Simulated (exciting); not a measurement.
# Ac2O3: the O K edge from the Bethe–Salpeter equation

Aim: the O K absorption edge of Ac2O3 with the electron–hole interaction treated explicitly, and what each term of the kernel does.

Program: exciting sodium. Level of theory: X-ray absorption, core-level Bethe-Salpeter equation, exchange and statically screened direct term, Tamm-Dancoff, all-electron LAPW+lo LDA. Results are calculated unless marked as measured.

The database entry behind the starting cell is an old determination (1949), so it need not match the best structure at ambient conditions.

**1. Starting point**

The structure is trigonal, space group P-3m1 (No. 164). The conventional cell has a = 4.080 Å, b = 4.080 Å, c = 6.300 Å, α = 90.00°, β = 90.00°, γ = 120.00°. Nearest to Ac lie 7 O at 2.49 to 2.78 Å. Nearest to O lie 4 Ac at 2.49 to 2.50 Å. O has 6 Ac at 2.78 Å nearest. Farther neighbours and most contacts between anions are not listed.

Structure file:

```
Ac O
1.0
     4.08000    0.00000    0.00000
    -2.04000    3.53338    0.00000
     0.00000    0.00000    6.30000
Ac O
2 3
Direct
  0.66667 0.33333 0.76500
  0.33333 0.66667 0.23500
  0.66667 0.33333 0.37000
  0.33333 0.66667 0.63000
  0.00000 0.00000 0.00000
```

Differences between curves are given as r.m.s. difference over r.m.s. height.

**2. Ground state**

The species files are the program's own, with muffin-tin radii set in the input.

Contents of input.xml:

```
<input>
  <title>Ac2O3</title>
  <structure speciespath="." autormt="false" epslat="1.0e-5">
    <crystal>
      <basevect>7.7100825871 0.0000000000 0.0000000000</basevect>
      <basevect>-3.8550412935 6.6771273856 0.0000000000</basevect>
      <basevect>0.0000000000 0.0000000000 11.9052745830</basevect>
    </crystal>
    <species speciesfile="Ac.xml" rmt="2.464">
      <atom coord="0.6666666667 0.3333333333 0.7650000000"/>
      <atom coord="0.3333333333 0.6666666667 0.2350000000"/>
    </species>
    <species speciesfile="O.xml" rmt="2.098">
      <atom coord="0.6666666667 0.3333333333 0.3700000000"/>
      <atom coord="0.3333333333 0.6666666667 0.6300000000"/>
      <atom coord="0.0000000000 0.0000000000 0.0000000000"/>
    </species>
  </structure>
  <groundstate do="fromscratch" xctype="LDA_PW" ngridk="4 4 3" rgkmax="7" gmaxvr="14" nempty="8" swidth="0.001" maxscl="100" epsengy="1e-5"/>
</input>
```

On the command line:

```console
$ OMP_NUM_THREADS=1 mpirun -n 2 exciting
```

Numbers of over 12 decimals in the logs are rounded to 6 here.

Output:

```text
EXCITING SODIUM started
********************************************************************************
* Ground-state run starting from atomic densities                              *
********************************************************************************
+ Starting initialization                                                      +
[... lattice and species ...]
 Spin treatment                             :    spin-unpolarised
 Number of Bravais lattice symmetries       :      24
[...]
valence-band maximum at    9      0.2500  0.2500  0.3333
     conduction-band minimum at    3      0.5000  0.0000  0.0000
+ Self-consistent loop stopped                                                 +
 STATE.OUT is written
********************************************************************************
* Groundstate module stopped                                                   *
********************************************************************************
 Total time spent (seconds)                 :        53.11
| EXCITING SODIUM stopped                                                      =
[key lines of the parts left out:]
Total energy                               :    -51770.61307238
Fermi energy                               :         0.31655898
```

The job ended after 54 s (2 MPI ranks of Arm Neoverse V2, shared host).

The mesh shows a gap of 3.42 eV. Core levels (Dirac, from the valence top):

| atom | level | energy (eV) |
| --- | --- | --- |
| O | 1s1/2 | -499.4 |

**3. A richer basis for the empty states**

Each species file gets more local orbitals, built from u and its energy derivative at 0.15 Ha and u at 0.9 Ha.

input.xml is that of step 2.

Contents of SPECIES.xml, added lines:

```
<lo l="L">  <!-- L = 0, 1, 2, and 3 from Cs on -->
  <wf matchingOrder="0" trialEnergy="0.1500" searchE="false"/>
  <wf matchingOrder="1" trialEnergy="0.1500" searchE="false"/>
  <wf matchingOrder="0" trialEnergy="0.9000" searchE="false"/>
</lo>
```

On the command line:

```console
$ OMP_NUM_THREADS=1 mpirun -n 2 exciting
```

Output:

```text
EXCITING SODIUM started
********************************************************************************
* Ground-state run starting from atomic densities                              *
********************************************************************************
+ Starting initialization                                                      +
[... lattice and species ...]
 Spin treatment                             :    spin-unpolarised
 Number of Bravais lattice symmetries       :      24
[...]
valence-band maximum at    9      0.2500  0.2500  0.3333
     conduction-band minimum at    3      0.5000  0.0000  0.0000
+ Self-consistent loop stopped                                                 +
 STATE.OUT is written
********************************************************************************
* Groundstate module stopped                                                   *
********************************************************************************
 Total time spent (seconds)                 :        48.96
| EXCITING SODIUM stopped                                                      =
[key lines of the parts left out:]
Total energy                               :    -51770.61549559
Fermi energy                               :         0.31714262
```

The job ended after 51 s (2 MPI ranks).

Against the first ground state the total energy moves by -13 meV an atom and the gap by -0.01 eV.

**4. Screening, kernels and BSE for O atom 5**

The absorber has 6 Ac at 2.78 Å (octahedral, site symmetry -3m).

input.xml, as its differences from that of step 3:

```diff
@@ -18,3 +18,20 @@
   </structure>
-  <groundstate do="fromscratch" xctype="LDA_PW" ngridk="4 4 3" rgkmax="7" gmaxvr="14" nempty="8" swidth="0.001" maxscl="100" epsengy="1e-5"/>
+  <groundstate do="skip" xctype="LDA_PW" ngridk="4 4 3" rgkmax="7" gmaxvr="14" nempty="8" swidth="0.001" maxscl="100" epsengy="1e-5"/>
+  <xs xstype="BSE" ngridk="4 4 2" ngridq="4 4 2" vkloff="0.097 0.273 0.493" rgkmax="7" nempty="50" gqmax="3" lmaxapwwf="5" lmaxemat="2" broad="0.01654" tevout="true">
+    <energywindow intv="18.048 19.665" points="439"/>
+    <screening screentype="full" nempty="74"/>
+    <BSE xas="true" xasspecies="2" xasatom="3" xasedge="K" bsetype="singlet" nstlxas="1 46"/>
+    <qpointset>
+      <qpoint>0 0 0</qpoint>
+    </qpointset>
+    <plan>
+      <doonly task="xsgeneigvec"/>
+      <doonly task="writepmatxs"/>
+      <doonly task="scrgeneigvec"/>
+      <doonly task="scrwritepmat"/>
+      <doonly task="screen"/>
+      <doonly task="scrcoulint"/>
+      <doonly task="exccoulint"/>
+    </plan>
+  </xs>
 </input>
```

Contents of input.xml for the last start (plan only):

```
  <plan>
    <doonly task="bse"/>
  </plan>
```

On the command line:

```console
$ OMP_NUM_THREADS=1 mpirun -n 2 exciting
$ OMP_NUM_THREADS=2 exciting
```

Output:

```text
| EXCITING SODIUM started for task xsgeneigvec ( 301)                          =
One-shot GS runs for BSE calculations
One-shot GS runs for k+qmt/2 grids
Info(xsgeneigvec): Generating eigenvectors for Q-point      1
Info(xsgeneigvec): Generation of eigenvectors finished
| EXCITING SODIUM started for task writepmatxs ( 320)                          =
Info(writepmatxs): Momentum matrix elements finished
| EXCITING SODIUM started for task scrgeneigvec ( 401)                         =
One-shot GS runs for BSE calculations
One-shot GS runs for k+qmt/2 grids
[...]
Info(setup_bse_block): Setting up RR part of hamiltonian
Info(setup_bse_block): Singlet spin state
Info(bse): Diagonalizing RR Hamiltonian (TDA)
Info(bse): Invoking Lapack routine ZHEEVR
      2944 eigen solutions found in the interval:
         i1=       1 i2=    2944
Info(bse): Writing excition energies and oscillator strengths to text file.
Info(makespectrum_dist): Making spectrum using formula for coupling with time reversed AR basis.
Info(makespectrum_dist): Using formalism for vanishing momentum transfer.
Info(writederived): Writing quantities derived from the macroscopic dielectric function.
Info(bselauncher): Spectrum finished for iqmt=  1
Info(bselauncher): All done for BSE type singlet
```

The job ended after 24 min (2 MPI ranks).

Wall time by task: xsgeneigvec 9.8 s, writepmatxs 8.6 s, scrgeneigvec 7.4 s, scrwritepmat 5.1 s, screen 3.9 min, scrcoulint 7 min, exccoulint 12 min, bse 21 s.

The O K spectrum of O atom 5 (energy from the Kohn–Sham onset, core level to the lowest empty state found on the meshes used, 503.12 eV; the ground-state mesh sets it, and the shifted mesh has its lowest transition 0.32 eV above it; Im ε scaled to the maximum of the singlet run; cut below the end of the band set):

| E (eV) | isotropic | ε ⊥ c | ε ∥ c |
| --- | --- | --- | --- |
| -4.0 | 0.03 | 0.03 | 0.02 |
| -3.5 | 0.03 | 0.03 | 0.03 |
| -3.0 | 0.04 | 0.04 | 0.03 |
| -2.5 | 0.05 | 0.06 | 0.04 |
| -2.0 | 0.07 | 0.08 | 0.06 |
| -1.5 | 0.11 | 0.12 | 0.09 |
| -1.0 | 0.20 | 0.23 | 0.14 |
| -0.5 | 0.45 | 0.54 | 0.27 |
| 0.0 | 0.94 | 1.12 | 0.57 |
| 0.5 | 0.99 | 1.01 | 0.97 |
| 1.0 | 0.93 | 0.76 | 1.28 |
| 1.5 | 0.73 | 0.58 | 1.03 |
| 2.0 | 0.62 | 0.52 | 0.81 |
| 2.5 | 0.56 | 0.55 | 0.58 |
| 3.0 | 0.69 | 0.75 | 0.58 |
| 3.5 | 0.67 | 0.75 | 0.52 |
| 4.0 | 0.62 | 0.66 | 0.55 |
| 4.5 | 0.57 | 0.54 | 0.62 |
| 5.0 | 0.42 | 0.42 | 0.43 |
| 5.5 | 0.33 | 0.36 | 0.25 |
| 6.0 | 0.32 | 0.36 | 0.23 |
| 6.5 | 0.34 | 0.40 | 0.22 |
| 7.0 | 0.26 | 0.31 | 0.16 |
| 7.5 | 0.17 | 0.19 | 0.11 |
| 8.0 | 0.15 | 0.17 | 0.10 |
| 8.5 | 0.14 | 0.15 | 0.12 |
| 9.0 | 0.14 | 0.13 | 0.16 |
| 9.5 | 0.12 | 0.09 | 0.17 |
| 10.0 | 0.11 | 0.08 | 0.17 |
| 10.5 | 0.09 | 0.07 | 0.13 |
| 11.0 | 0.08 | 0.07 | 0.11 |
| 11.5 | 0.09 | 0.08 | 0.10 |
| 12.0 | 0.09 | 0.09 | 0.10 |
| 12.5 | 0.11 | 0.09 | 0.14 |
| 13.0 | 0.14 | 0.09 | 0.25 |
| 13.5 | 0.15 | 0.09 | 0.28 |
| 14.0 | 0.13 | 0.09 | 0.19 |
| 14.5 | 0.12 | 0.10 | 0.16 |
| 15.0 | 0.13 | 0.11 | 0.16 |
| 15.5 | 0.13 | 0.13 | 0.13 |
| 16.0 | 0.14 | 0.17 | 0.10 |
| 16.5 | 0.16 | 0.19 | 0.10 |
| 17.0 | 0.19 | 0.23 | 0.10 |
| 17.5 | 0.20 | 0.25 | 0.11 |
| 18.0 | 0.19 | 0.23 | 0.10 |
| 18.5 | 0.18 | 0.21 | 0.12 |
| 19.0 | 0.20 | 0.23 | 0.13 |
| 19.5 | 0.21 | 0.24 | 0.16 |
| 20.0 | 0.20 | 0.21 | 0.18 |

Maxima (height): 0.3 eV (1.00), 3.1 eV (0.71), 6.4 eV (0.34), 13.3 eV (0.16), 17.4 eV (0.21) and 19.5 eV (0.22).

The Hamiltonian has 2944 rows. The lowest groups of eigenvalues and the brightest ones, on the scale above (the program counts from the shifted mesh's onset, 0.32 eV higher). Core spinors bring spin-forbidden partners, so dark means forbidden by spin or by symmetry, and the shifted mesh splits states that symmetry would keep together:

| energy (eV) | states within 10 meV | relative strength |
| --- | --- | --- |
| -0.455 | 2 | 4.5e-4 |
| -0.427 | 2 | 0.0044 |
| -0.409 | 2 | 6.2e-4 |
| -0.191 | 2 | 0.11 |
| -0.128 | 2 | 0.084 |
| -0.102 | 1 | dark |
| -0.087 | 2 | 0.82 |
| -0.074 | 1 | 1.00 |
| -0.032 | 1 | 0.84 |
| 0.546 | 2 | 0.53 |
| 0.901 | 1 | 0.67 |
| 2.834 | 2 | 0.41 |
| 3.114 | 2 | 0.41 |

**5. Screening, kernels and BSE for O atom 3**

The absorber has 4 Ac at 2.49 Å (tetrahedral, site symmetry 3m). The screening of the first site is kept.

input.xml, as its differences from that of step 4:

```diff
@@ -20,5 +20,5 @@
   <xs xstype="BSE" ngridk="4 4 2" ngridq="4 4 2" vkloff="0.097 0.273 0.493" rgkmax="7" nempty="50" gqmax="3" lmaxapwwf="5" lmaxemat="2" broad="0.01654" tevout="true">
-    <energywindow intv="18.048 19.665" points="439"/>
+    <energywindow intv="18.036 19.653" points="439"/>
     <screening screentype="full" nempty="74"/>
-    <BSE xas="true" xasspecies="2" xasatom="3" xasedge="K" bsetype="singlet" nstlxas="1 46"/>
+    <BSE xas="true" xasspecies="2" xasatom="1" xasedge="K" bsetype="singlet" nstlxas="1 46"/>
     <qpointset>
@@ -27,7 +27,3 @@
     <plan>
-      <doonly task="xsgeneigvec"/>
       <doonly task="writepmatxs"/>
-      <doonly task="scrgeneigvec"/>
-      <doonly task="scrwritepmat"/>
-      <doonly task="screen"/>
       <doonly task="scrcoulint"/>
```

On the command line:

```console
$ OMP_NUM_THREADS=1 mpirun -n 2 exciting
```

Output:

```text
| EXCITING SODIUM started for task writepmatxs ( 320)                          =
Info(writepmatxs): Momentum matrix elements finished
| EXCITING SODIUM started for task scrcoulint ( 440)                           =
Info(scrcoulintlauncher): Setting up screened Coulomb interaction matrix W.
Info(scrcoulintlauncher): Using momentum transfer vectors from list :   1 to  1
Info(scrcoulintlauncher): Calculating screened Coulomb interaction matrix W
Info(scrcoulintlauncher): Momentum transfer list index: iqmt=  1
Info(scrcoulintlauncher): Momentum transfer: vqmtl=   0.000   0.000   0.000
Info(scrcoulintlauncher): Calculating RR block of W
Info(scrcoulint): Inspecting occupations...
Info(setranges_modxs): Number of non-reduced k-points:       32
Info(setranges_modxs): Number of states considered:       81
Info(setranges_modxs): Number of (partially) occupied states:        2
Info(setranges_modxs): Highest (partially) occupied states:       30
Info(setranges_modxs): Number of (partially) unoccupied states:       51
Info(setranges_modxs): Lowest (partially) unoccupied states:       31
Info(scrcoulint): Selecting transitions...
Info(select_transitions): Inspecting transitions in the  band interval:
  lowest occupied state:   1
  highest occupied state:   2
  lowest unoccupied state:  31
  highest unoccupied state:  76
  Opening gap with a scissor of:      0.000/H      0.000/eV
Info(select_transitions): Number of participating transitions:    2944
Info(scrcoulint): Size of file SCCLI will be about     0.066593 GB
Info(scrcoulint): Using q-grid
Info(scrcoulint): Number of reduced q-points:      8
Info(scrcoulint): Number of non-reduced q-points:     32
Info(scrcoulint): Calculating W(G1,G2,qr) fourier coefficients
Info(scrcoulint): Calculating W matrix elements
Info(scrcoulintlauncher): Screened coulomb interaction finished for iqmt=   1
| EXCITING SODIUM started for task exccoulint ( 441)                           =
Info(exccoulintlauncher): Setting up exchange interaction matrix V.
Info(exccoulintlauncher): Using momentum transfer vectors from list :   1 to  1
Info(exccoulintlauncher):Calculating exchange interaction matrix V
Info(exccoulintlauncher): Momentum transfer list index: iqmt=  1
Info(exccoulintlauncher): Momentum transfer: vqmtl=   0.000   0.000   0.000
Info(exccoulintlauncher): Calculating RR block of V
Info(exccoulint): Inspecting occupations...
Info(setranges_modxs): Number of non-reduced k-points:       32
Info(setranges_modxs): Number of states considered:       81
Info(setranges_modxs): Number of (partially) occupied states:        2
Info(setranges_modxs): Highest (partially) occupied states:       30
Info(setranges_modxs): Number of (partially) unoccupied states:       51
Info(setranges_modxs): Lowest (partially) unoccupied states:       31
Info(exccoulint): Selecting transitions...
Info(select_transitions): Inspecting transitions in the  band interval:
  lowest occupied state:   1
  highest occupied state:   2
  lowest unoccupied state:  31
  highest unoccupied state:  76
  Opening gap with a scissor of:      0.000/H      0.000/eV
Info(select_transitions): Number of participating transitions:    2944
Info(exccoulint): Size of file EXCLI will be about     0.066593 GB
```

Run time: 17 min. Hardware: 2 MPI ranks.

The run was cut off at its time limit.

**6. Coarser mesh**

Changed against the first singlet run: k mesh from 4×4×2 to 3×3×1.

input.xml, as its differences from that of step 5:

```diff
@@ -19,6 +19,6 @@
   <groundstate do="skip" xctype="LDA_PW" ngridk="4 4 3" rgkmax="7" gmaxvr="14" nempty="8" swidth="0.001" maxscl="100" epsengy="1e-5"/>
-  <xs xstype="BSE" ngridk="4 4 2" ngridq="4 4 2" vkloff="0.097 0.273 0.493" rgkmax="7" nempty="50" gqmax="3" lmaxapwwf="5" lmaxemat="2" broad="0.01654" tevout="true">
-    <energywindow intv="18.036 19.653" points="439"/>
+  <xs xstype="BSE" ngridk="3 3 1" ngridq="3 3 1" vkloff="0.097 0.273 0.493" rgkmax="7" nempty="50" gqmax="3" lmaxapwwf="5" lmaxemat="2" broad="0.01654" tevout="true">
+    <energywindow intv="18.048 19.665" points="439"/>
     <screening screentype="full" nempty="74"/>
-    <BSE xas="true" xasspecies="2" xasatom="1" xasedge="K" bsetype="singlet" nstlxas="1 46"/>
+    <BSE xas="true" xasspecies="2" xasatom="3" xasedge="K" bsetype="singlet" nstlxas="1 46"/>
     <qpointset>
@@ -27,3 +27,7 @@
     <plan>
+      <doonly task="xsgeneigvec"/>
       <doonly task="writepmatxs"/>
+      <doonly task="scrgeneigvec"/>
+      <doonly task="scrwritepmat"/>
+      <doonly task="screen"/>
       <doonly task="scrcoulint"/>
```

Contents of input.xml for the last start (plan only):

```
  <plan>
    <doonly task="bse"/>
  </plan>
```

On the command line:

```console
$ OMP_NUM_THREADS=1 mpirun -n 2 exciting
$ OMP_NUM_THREADS=2 exciting
```

Output:

```text
| EXCITING SODIUM started for task xsgeneigvec ( 301)                          =
One-shot GS runs for BSE calculations
One-shot GS runs for k+qmt/2 grids
Info(xsgeneigvec): Generating eigenvectors for Q-point      1
Info(xsgeneigvec): Generation of eigenvectors finished
| EXCITING SODIUM started for task writepmatxs ( 320)                          =
Info(writepmatxs): Momentum matrix elements finished
| EXCITING SODIUM started for task scrgeneigvec ( 401)                         =
One-shot GS runs for BSE calculations
One-shot GS runs for k+qmt/2 grids
[...]
Info(setup_bse_block): Setting up RR part of hamiltonian
Info(setup_bse_block): Singlet spin state
Info(bse): Diagonalizing RR Hamiltonian (TDA)
Info(bse): Invoking Lapack routine ZHEEVR
       828 eigen solutions found in the interval:
         i1=       1 i2=     828
Info(bse): Writing excition energies and oscillator strengths to text file.
Info(makespectrum_dist): Making spectrum using formula for coupling with time reversed AR basis.
Info(makespectrum_dist): Using formalism for vanishing momentum transfer.
Info(writederived): Writing quantities derived from the macroscopic dielectric function.
Info(bselauncher): Spectrum finished for iqmt=  1
Info(bselauncher): All done for BSE type singlet
```

Elapsed: 5.7 min, on 2 MPI ranks.

Wall time by task: xsgeneigvec 7 s, writepmatxs 5.6 s, scrgeneigvec 4.3 s, scrwritepmat 4.3 s, screen 41 s, scrcoulint 46 s, exccoulint 3.9 min, bse 2 s.

These settings are cheaper. The spectrum differs from the singlet run by 14 % r.m.s. The highest maximum lies at 0.2 eV (0.93), against 0.3 eV (1.00). The first bright state moves from -0.19 to -0.15 eV. The lowest bare transition of this run lies at 0.90 eV, against 0.32. A coarse mesh samples few band energies, and it inflates the long-range part of the attraction.

| E (eV) | first run | this run |
| --- | --- | --- |
| -4.0 | 0.03 | 0.02 |
| -3.0 | 0.04 | 0.04 |
| -2.0 | 0.07 | 0.07 |
| -1.0 | 0.20 | 0.18 |
| 0.0 | 0.94 | 0.85 |
| 1.0 | 0.93 | 0.78 |
| 2.0 | 0.62 | 0.70 |
| 3.0 | 0.69 | 0.75 |
| 4.0 | 0.62 | 0.66 |
| 5.0 | 0.42 | 0.35 |
| 6.0 | 0.32 | 0.35 |
| 7.0 | 0.26 | 0.22 |
| 8.0 | 0.15 | 0.14 |
| 9.0 | 0.14 | 0.12 |
| 10.0 | 0.11 | 0.09 |
| 11.0 | 0.08 | 0.08 |
| 12.0 | 0.09 | 0.11 |
| 13.0 | 0.14 | 0.21 |
| 14.0 | 0.13 | 0.15 |
| 15.0 | 0.13 | 0.13 |
| 16.0 | 0.14 | 0.15 |
| 17.0 | 0.19 | 0.16 |
| 18.0 | 0.19 | 0.12 |
| 19.0 | 0.20 | 0.15 |
| 20.0 | 0.20 | 0.15 |

**7. Outcome**

| Item | Value |
| --- | --- |
| absorber and edge | O K, atom 5 |
| surroundings | 6 Ac at 2.78 Å (octahedral, site symmetry -3m) |
| first bright state | -0.19 eV from the Kohn–Sham onset, on this mesh |
| highest maximum | 0.3 eV |
| cost of the BSE run | 24 min on 2 MPI ranks of Arm Neoverse V2, shared host; the last task ran on as many threads |

In words: Binding energies aren't converged on 32 k points, and fine structure above the first lines is partly noise of the mesh. The kernel cutoff is low for a compact core orbital, so the effect of exchange is a lower bound. The zero comes from the unshifted 4×4×3 ground-state mesh; it is exact only where the band minimum lies on that mesh. The Kohn–Sham onset, 503 eV, is no photon energy: the scale needs a rigid shift. No quasiparticle correction widens the gap or stretches the bands. Vibrations and energy-dependent lifetimes are left out. The structure is a published determination, not relaxed.

[Banner, clock and machine lines of the logs are left out without a mark of their own.]

[Logs are printed without paths, hosts, clocks, repeated set-up lines and the standing remarks that a program may print on its own settings, such as how far it seeks lower states.]

[Hosts, paths, dates, database ids (printed as entryN), source tags and the programs' standing remarks are cut or masked in the printed files.]
